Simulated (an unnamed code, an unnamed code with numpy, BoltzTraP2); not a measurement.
# What limits the mobility in AgI

Estimate the carrier mobilities of AgI from masses, dielectric constants, phonons and deformation potentials. The cell was relaxed beforehand at this level; its volume lies 12.6 % under that of the starting entry.

Method: DFT LDA, scalar-relativistic, plane waves, PAW, in the unnamed code.

## 1. The structure

The structure is cubic, space group Fm-3m (No. 225). The conventional cell has a = 5.900 Å, b = 5.900 Å, c = 5.900 Å, α = 90.00°, β = 90.00°, γ = 90.00°. Ag has 6 I at 2.95 Å nearest. Nearest to I lie 6 Ag at 2.95 Å. Farther neighbours and most contacts between anions are not listed.

## 2. Tighter thresholds

The runs that follow take small differences, which need a base closer to rest than an ordinary relaxation gives.

input.yaml reads:

```yaml
crystal:
  lattice:
    - [0.0, 2.9500071592, 2.9500071592]
    - [2.9500071592, 0.0, 2.9500071592]
    - [2.9500071592, 2.9500071592, 0.0]
  atoms:
    - { symbol: Ag, position: [0.0, 0.0, 0.0] }
    - { symbol: I, position: [0.5, 0.5, 0.5] }
kpoints:
  mp_grid: { grid: [10, 10, 10] }
hamiltonian:
  xc: lda
scf:
  occupations: { method: gaussian, width: 0.01 }
output:
  forces: true
  stress: true
  eigenvalues: true
relax:
  adjacent_minimum: "off"
  f_tol: 0.001
  max_steps: 60
  cell: { stress_tol: 0.01 }
```

Started as:

```
> dft run input.yaml --threads 2 --pin off --max-ram 5120MiB --backend cpu --events-out ev --progress --plain --runs-dir out
```

Numbers of over 12 decimals in the logs are rounded to 6 here.

Log:

```text
Engine: dft, x86_64-unknown-linux-gnu
Pseudopotentials: kind: paw
Pseudopotential: Ag, paw, valence charge 19, recommended cutoff 420 eV (normal), Ag.paw
Pseudopotential: I, paw, valence charge 17, recommended cutoff 420 eV (normal), I.paw
Functional definition: SPW92
  exchange = slater_x
  correlation = pw_c
Crystal: 2 atoms, lattice volume = 51.345 Å³
Basis set: ecut = 420 eV, 965 PW (Γ)
[...]
--- Relaxed structure (2 steps of the walk, 2 accepted, 1 SCFs on fresh bases) ---
  F+E_penalty+E_count = -14814.23635203 eV   max|allowed force component| = 4.010e-30 eV/Å   (the final SCF, on the basis selected at the relaxed cell)
  cell:  # Å, volume = 51.3200 Å³
    - [0, 2.949527, 2.949527]
    - [2.949527, 0, 2.949527]
    - [2.949527, 2.949527, 0]
  atoms:
    - { symbol: Ag, position: [0, 0, 0] }
    - { symbol: I, position: [0.5, 0.5, 0.5] }
[key lines of the parts left out:]
SCF converged after 5 iterations
Free energy (F): -14814.236352 eV
Fermi energy:    11.027506 eV
P = ⅓ Tr σ = 0.0098 GPa (0.098 kbar)
```

Wall time 4.3 s (2 threads of Intel Xeon Platinum 8259CL at 2.50GHz (Skylake/Cascade Lake), shared host); peak memory 0.43 GiB.

Little changed from the start: no atom moved by 0.005 Å and no cell edge by 0.1 %.

This step gave:

```yaml
free_energy: -14814.2364 eV
pressure: 0.009801 GPa
energy_per_atom: -7407.1182 eV
volume_per_atom: 25.66 Å³
vbm_k: 0, 0, -0.5
cbm_k: 0, -0.5, -0.5
gap_on_the_ground_state_mesh: 0.1561 eV
direct_gap_on_the_ground_state_mesh: 2.547 eV
```

## 3. Curvature at the band edges

The curvature is taken from levels at small steps around each extremum, in 13 directions and at two step lengths.

input.yaml reads:

```yaml
crystal:
  lattice:
    - [0.0, 2.9495266963, 2.9495266963]
    - [2.9495266963, 0.0, 2.9495266963]
    - [2.9495266963, 2.9495266963, 0.0]
  atoms:
    - { symbol: Ag, position: [0.0, 0.0, 0.0] }
    - { symbol: I, position: [0.5, 0.5, 0.5] }
kpoints:
  mp_grid: { grid: [10, 10, 10] }
hamiltonian:
  xc: lda
scf:
  occupations: { method: gaussian, width: 0.01 }
  n_extra_bands: 8
output:
  eigenvalues: true
  eigenstates:
    kpoints:
      - [0.0, -0.5, -0.5]
      - [0.0, -0.496244546, -0.496244546]
      - [0.003755454, -0.5, -0.496244546]
      - [0.003755454, -0.496244546, -0.5]
      - [0.002655507, -0.497344493, -0.494688986]
      - [-0.002655507, -0.497344493, -0.5]
      - [0.002655507, -0.494688986, -0.497344493]
      - [-0.002655507, -0.5, -0.497344493]
      [... 151 more points cut here ...]
checkpoint:
  read: start.run
  write: ck
  compress: false
  write_wavefunctions: false
  write_every: 100000
```

Log:

```text
[...]
Crystal: 2 atoms, lattice volume = 51.320 Å³
Basis set: ecut = 420 eV, 965 PW (Γ)
Bands: 26, of which v1, the nominal top of the filled ones, is band 18 counted from 1 (17 counted from 0)
Symmetry: 48 space group operations
[...]
k-points: 47 of 1000
[...]
--- Band table (eV; the first three rows and the last of 47) ---
  k-point 0: bands = [... 14 lower, 7.2011, 9.2895, 9.2895, 9.2895, 11.8363, 19.0636, 19.0636, 19.0636, ... 4 higher]
  k-point 1: bands = [... 14 lower, 7.2226, 8.7099, 9.4885, 9.4885, 12.5291, 18.0575, 18.8486, 18.8486, ... 4 higher]
  k-point 2: bands = [... 14 lower, 7.2913, 8.0371, 9.9350, 9.9350, 13.6149, 17.1346, 17.8887, 17.8887, ... 4 higher]
  k-point 46: bands = [... 14 lower, 7.7348, 7.8206, 7.9592, 8.4949, 13.5906, 17.2501, 17.2632, 18.4930, ... 4 higher]
[key lines of the parts left out:]
SCF converged after 2 iterations
Free energy (F): -14814.236352 eV
Fermi energy:    11.027508 eV
```

Wall time 3.9 s (2 threads); peak memory 0.43 GiB.

This step gave:

* gap: 0.1561 eV
* least direct gap at the extrema: 2.547 eV

Principal masses from central differences at 0.008 and 0.03 1/Å; none where several bands meet, where no mass tensor could be fitted or where the gap at the point is too small for a parabola. Band extrema:

| band | point | k1 | k2 | k3 | valleys in the zone | degeneracy | E - E_VBM (eV) | direct gap there (eV) | m1 (m_e) | m2 (m_e) | m3 (m_e) | DOS mass of one valley (m_e) | conductivity mass (m_e) | non-parabolicity (1/eV) |
| --- | --- | --- | --- | --- | --- | --- | --- | --- | --- | --- | --- | --- | --- | --- |
| conduction | X | 0 | -0.5 | -0.5 | 3 | 1 | 0.1561 | 3.148 | 0.2 | 0.2 | 0.45 | 0.262 | 0.246 | - |
| conduction | Γ | 0 | 0 | 0 | 1 | 1 | 0.8871 | 2.547 | 0.144 | 0.144 | 0.144 | 0.144 | 0.144 | - |
| valence | L | 0 | 0 | -0.5 | 4 | 2 | 0 | 2.887 | - | - | - | - | - | - |

The refined gap is 0.156 eV, within a few meV of the value on the ground-state mesh. Spin–orbit coupling is left out, and with these heavy atoms it can move the edges and change the masses.

## 4. Deformation potentials

Levels of different cells share no zero. Differences between bands need none; single edges are taken against the potential at the nuclei and a deep semicore band.

This step: DFT LDA, scalar-relativistic, plane waves, PAW (unnamed code with numpy post-processing).

This step gave:

| Item | Value |
| --- | --- |
| bulk modulus | 56 GPa |
| conduction volume potential | -1.766 eV, from the deepest semicore band |
| valence volume potential | -4.653 eV, from the deepest semicore band |
| C11 | 89.7 GPa |
| C12 | 39.1 GPa |
| C44 | 12.4 GPa |
| Ξu of the X valleys | 3.849 eV, Herring-Vogt Xi_u of that conduction valley |
| effective acoustic potentials | 3.66 eV, electrons, as the scattering model takes them: the volume part, with a shear part where a uniaxial potential or b and d were obtained; below cubic symmetry the r.m.s. over the strain directions that were run, each counted once |
| volume deformation potential of the gap | 2.888 eV, dE_gap/dlnV |
| pressure coefficient of the gap | -51.6 meV/GPa |

Central differences at +-0.005; hydro per unit volume strain; trig: xy = yz = xz; mean over a degenerate set; potential at the nuclei: smooth potential under a Gaussian of 0.2 Å, mean over atoms; neither reference gives absolute potentials. Deformation, by row:

| strain | band | point | kx (Å⁻¹) | ky (Å⁻¹) | kz (Å⁻¹) | dE/d(strain), from the electrostatic potential at the nuclei (eV) | the same from the deepest semicore band (eV) | lowest branch less the mean (eV) | highest branch less the mean (eV) |
| --- | --- | --- | --- | --- | --- | --- | --- | --- | --- |
| hydro | conduction | X | -1.065 | 0 | 0 | -1.347 | -1.766 | - | - |
| hydro | valence | L | -0.533 | 0.533 | -0.533 | -4.235 | -4.653 | 0 | 0 |
| zz | conduction | X | -1.065 | 0 | 0 | -2.632 | -3.051 | - | - |
| zz | conduction | X | 0 | 0 | -1.065 | 1.217 | 0.798 | - | - |
| zz | valence | L | -0.533 | 0.533 | -0.533 | -4.236 | -4.655 | -3.462 | 3.462 |
| trig | conduction | X | -1.065 | 0 | 0 | 0.001 | 0.001 | - | - |
| trig | valence | L | -0.533 | 0.533 | -0.533 | -0.816 | -0.816 | -0.769 | 0.769 |
| trig | valence | L | -0.533 | -0.533 | -0.533 | 2.45 | 2.45 | 0 | 0 |

One per cent more volume, by uniform scaling, moves the gap of 0.16 eV by +29 meV.

## 5. Linear response at Γ

Polar scattering is set by the two dielectric constants and the longitudinal optical modes, which linear response at the zone centre gives.

This step: DFT LDA, scalar-relativistic, plane waves, PAW (unnamed code).

input.yaml, the sections that differ from step 3:

```yaml
scf:
  occupations: { method: fixed }
output:
  eigenvalues: true
phonons:
  method: dfpt
  dielectric: true
  rigid_motions: translations
# crystal, kpoints, hamiltonian: as in step 3
# checkpoint: removed
```

Log:

```text
[...]
Crystal: 2 atoms, lattice volume = 51.320 Å³
Basis set: ecut = 420 eV, 965 PW (Γ), exchange–correlation on 60×60×60 points (8 copies of the dense FFT grid, shifted against one another)
Bands: 22, of which v1, the nominal top of the filled ones, is band 18 counted from 1 (17 counted from 0)
[... 1 set-up line as in the run before ...]
k-points: 102 of 1000 (irreducible under 8 space group operations, time reversal used)
[...]
optical modes at Γ + LO–TO along q̂ = [1.0000, 0.0000, 0.0000]:
      ω (cm⁻¹)  modes    IR ((D/Å)²/amu)
[...]
optical modes at Γ + LO–TO along q̂ = [0.0000, 1.0000, 0.0000]:
      ω (cm⁻¹)  modes    IR ((D/Å)²/amu)
         74.53      2             2.1733
        103.50      1             1.0867
  optical modes at Γ + LO–TO along q̂ = [0.0000, 0.0000, 1.0000]:
      ω (cm⁻¹)  modes    IR ((D/Å)²/amu)
         74.53      2             2.1733
        103.50      1             1.0867
[key lines of the parts left out:]
SCF converged after 8 iterations
Free energy (F): -14814.236352 eV
Fermi energy:    10.949126 eV
```

It took 58 s on 2 threads; peak memory 0.76 GiB; 1.9 min of CPU time.

This step gave:

- Γ frequencies: 0, 0, 0, 74.53, 74.53, 74.53 cm⁻¹ (negative: imaginary), no LO-TO term
- point group: m-3m

ε∞:

```
8.76 0.00 0.00
0.00 8.76 0.00
0.00 0.00 8.76
```

ε₀ (ions relaxed, fixed cell):

```
16.89  0.00  0.00
 0.00 16.89  0.00
 0.00  0.00 16.89
```

Born charge (rows field, columns displacement) (e), principal values of the symmetric part by kind of site:

| atom | atoms with these values | low | middle | high | mean |
| --- | --- | --- | --- | --- | --- |
| Ag1 | 1 | 1.66 | 1.66 | 1.66 | 1.66 |
| I2 | 1 | -1.66 | -1.66 | -1.66 | -1.66 |

In full for Ag1:

```
1.66 0.00 0.00
0.00 1.66 0.00
0.00 0.00 1.66
```

Transverse modes. Infrared lines, with heights relative to the strongest:

| position (cm⁻¹) | label | IR intensity ((D/A)^2/amu), degenerate modes summed, relative |
| --- | --- | --- |
| 74 | T1u | 100 |

No LO-TO term; unit eigenvectors of the mass-weighted matrix. The modes at Γ (shares of kinetic energy by element, %):

| mode | frequency (cm⁻¹) | symmetry | Ag % | I % |
| --- | --- | --- | --- | --- |
| 1 | 0.0 | T1u | 46 | 54 |
| 2 | 0.0 | T1u | 46 | 54 |
| 3 | 0.0 | T1u | 46 | 54 |
| 4 | 74.5 | T1u | 54 | 46 |
| 5 | 74.5 | T1u | 54 | 46 |
| 6 | 74.5 | T1u | 54 | 46 |

Displacements in mode 5 (74.5 cm⁻¹), the largest set to 1:
```
Ag1  0.00  1.00  0.00
I2   0.00 -0.85  0.00
```

The ions raise the dielectric constant from 8.76 to 16.9, as means over the axes. At Γ itself the modes leave out the LO-TO term; with it the longitudinal polar modes lie above their transverse partners.

## 6. Polaron and mobility models

The masses and dielectric data now enter closed formulas: Feynman's polaron for polar coupling, and, with the potentials and the stiffness, relaxation times for acoustic, polar and impurity scattering.

This step: DFT LDA, scalar-relativistic, plane waves, PAW (unnamed code with numpy post-processing).

This step gave:

* electron hydrogenic level: 11.7 meV, effective-mass donor or acceptor, conductivity mass and static constant
* electron bohr radius: 36.4 Å
* hole hydrogenic level: 17.9 meV, effective-mass donor or acceptor, conductivity mass and static constant
* hole bohr radius: 23.8 Å
* Fröhlich estimate of the gap shift: -33.7 meV, zero-point, weak-coupling estimate
* Wannier exciton binding: 26.3, 7.08 meV, with eps_inf and with eps_static

Parabolic valleys; elastic rates added, polar scattering with in-scattering (Rode's ladder). Electrons at 300 K, model:

| n = N_ionised (cm^-3) | mobility (cm²/Vs) | \|S\| (uV/K) | conductivity (S/cm) | power factor (uW/cm K²) |
| --- | --- | --- | --- | --- |
| 1.00e15 | 208 | 1036 | 0.0334 | 0.0358 |
| 1.00e16 | 208 | 838 | 0.333 | 0.234 |
| 1.00e17 | 204 | 641 | 3.27 | 1.34 |
| 1.00e18 | 192 | 448 | 30.8 | 6.2 |
| 1.00e19 | 181 | 256 | 289 | 19 |
| 1.00e20 | 187 | 93 | 2990 | 26 |

Isotropic Froehlich model, one effective LO mode; binding, v, w, mass and radius near 0 K, while the mobility takes v and w at 300 K. Polarons, by row:

| carrier | Froehlich alpha | alpha hw (meV) | Feynman binding energy (meV) | v | w | model mass v²/w² (band masses) | radius (Å) | Hellwarth mobility at 300 K (cm²/Vs) |
| --- | --- | --- | --- | --- | --- | --- | --- | --- |
| electron | 0.916 | 11.8 | 12 | 3.05 | 2.83 | 1.16 | 89.3 | 180 |
| hole | 1.71 | 21.9 | 22.5 | 3.15 | 2.71 | 1.35 | 34.6 | 56.7 |

300 K, model. Table of mobility, electron, mobility by carriers:

| carriers (cm^-3) | mobility, electron, mobility (cm²/Vs) |
| --- | --- |
| 1.0e15 | 208 |
| 1.0e16 | 208 |
| 1.0e17 | 204 |
| 1.0e18 | 192 |
| 1.0e19 | 181 |
| 1.0e20 | 187 |

Models at n = N_ionised = 1e16 cm^-3; no intervalley or optical deformation scattering. Table of electron mobility by temperature; values in cm²/Vs:

| temperature (K) | Hellwarth polaron | acoustic | polar optical | impurity | total |
| --- | --- | --- | --- | --- | --- |
| 100 | 418 | 57000 | 649 | 35800 | 596 |
| 150 | 285 | 31000 | 366 | 57200 | 353 |
| 200 | 231 | 20200 | 281 | 80600 | 273 |
| 300 | 180 | 11000 | 214 | 1.3e5 | 208 |
| 400 | 154 | 7130 | 183 | 1.9e5 | 176 |
| 500 | 137 | 5100 | 163 | 2.5e5 | 156 |
| 700 | 116 | 3080 | 138 | 3.9e5 | 129 |

Models at n = N_ionised = 1e16 cm^-3; no intervalley or optical deformation scattering. Hole mobility, Hellwarth polaron against temperature:

| temperature (K) | hole mobility, Hellwarth polaron (cm²/Vs) |
| --- | --- |
| 100 | 124 |
| 150 | 86.5 |
| 200 | 71.2 |
| 300 | 56.7 |
| 400 | 49.1 |
| 500 | 44.2 |
| 700 | 37.9 |

Formulas: α = (e²/4πε₀ħ)(1/ε∞ − 1/ε₀)√(m/2ħω) with the density-of-states mass of one valley; Feynman's variational v and w at temperature (Ōsaka), with Hellwarth's mobility on the conductivity mass; acoustic rate ∝ D² kT g(E)/C; Brooks–Herring impurities; elastic rates added at each energy, and the polar term solved with its in-scattering on Rode's ladder of energies E ± ħω; hydrogenic level 13.6 eV · m/ε₀² on the conductivity mass. The relaxation-time rows were computed again from the same inputs, since a first pass had left out the in-scattering and read low.

The models took:

| Item | Value |
| --- | --- |
| masses from | DFT LDA, scalar-relativistic, plane waves, PAW  |
| coupling from | DFT LDA, scalar-relativistic, plane waves, PAW  |
| ε∞ | 8.758  |
| ε static | 16.89  |
| LO energy | 12.83 meV, effective (Hellwarth-Biaggio B) |
| longitudinal modulus | 79.4 GPa |
| potential reference | deepest semicore band  |
| electron DOS mass | 0.262 m_e, one valley and band |
| electron conductivity mass | 0.246 m_e |
| electron valleys or bands | 3  |
| electron deformation potential | 3.66 eV (0.5 at least) |
| hole DOS mass | 0.91 m_e, one valley and band |
| hole conductivity mass | 0.375 m_e |
| hole valleys or bands | 8  |

## 7. Outcome

```
electron polaron                           : α = 0.916, binding 12 meV, Hellwarth mobility (polar modes) 180 cm²/Vs at 300 K
hole polaron                               : α = 1.71, binding 22.5 meV, Hellwarth mobility (polar modes) 56.7 cm²/Vs at 300 K
electron mobility, model, 300 K, 1e17 cm⁻³ : 204 cm²/Vs
electron hydrogenic level                  : 11.7 meV, effective-mass donor or acceptor, conductivity mass and static constant
electron bohr radius                       : 36.4 Å
hole hydrogenic level                      : 17.9 meV, effective-mass donor or acceptor, conductivity mass and static constant
hole bohr radius                           : 23.8 Å
Fröhlich estimate of the gap shift         : -33.7 meV, zero-point, weak-coupling estimate
Wannier exciton binding                    : 26.3, 7.08 meV, with eps_inf and with eps_static
```

In words: The relaxation-time mobilities include in-scattering, computed again from the inputs after a first pass without it. The electron couples weakly to the polar modes (α under 1), and a band picture holds. The hole couples with intermediate strength, and forms a large polaron of raised mass. No relaxation-time mobility is given for the hole: the model takes no shear part into its acoustic potential for this edge. The continuum model cannot tell whether a carrier traps itself on a few atoms, as holes do in many halides and oxides. With so small a gap the lightly doped rows ignore the carriers excited across it. Two models stand side by side: the polaron model dresses the carrier and counts polar modes alone, while the relaxation-time model keeps the bare mass and adds acoustic and impurity scattering, so their mobilities need not agree. Hellwarth's formula also reads low where kT is well under the phonon energy, by about 3kT/2ħω. For electrons at 300 K and 1e16 cm⁻³ the polar optical scattering limits the model's mobility. These are closed-form models on parabolic, isotropic bands, good for trends. They leave out intervalley, optical deformation and piezoelectric scattering, so where polar coupling is weak the mobilities can be several times too high, for holes up to ten times. Semilocal functionals usually give gaps that are too small, and light masses that are too light along with them. Spin–orbit coupling is left out, which can shift and split bands of the heavier elements.

[Launcher and loader lines and one remark on files are left out of these logs.]

[Logs are printed without paths, hosts, clocks, repeated set-up lines and the standing remarks that a program may print on its own settings, such as how far it seeks lower states.]

[Hosts, paths, dates, database ids (printed as entryN), source tags and the programs' standing remarks are cut or masked in the printed files.]
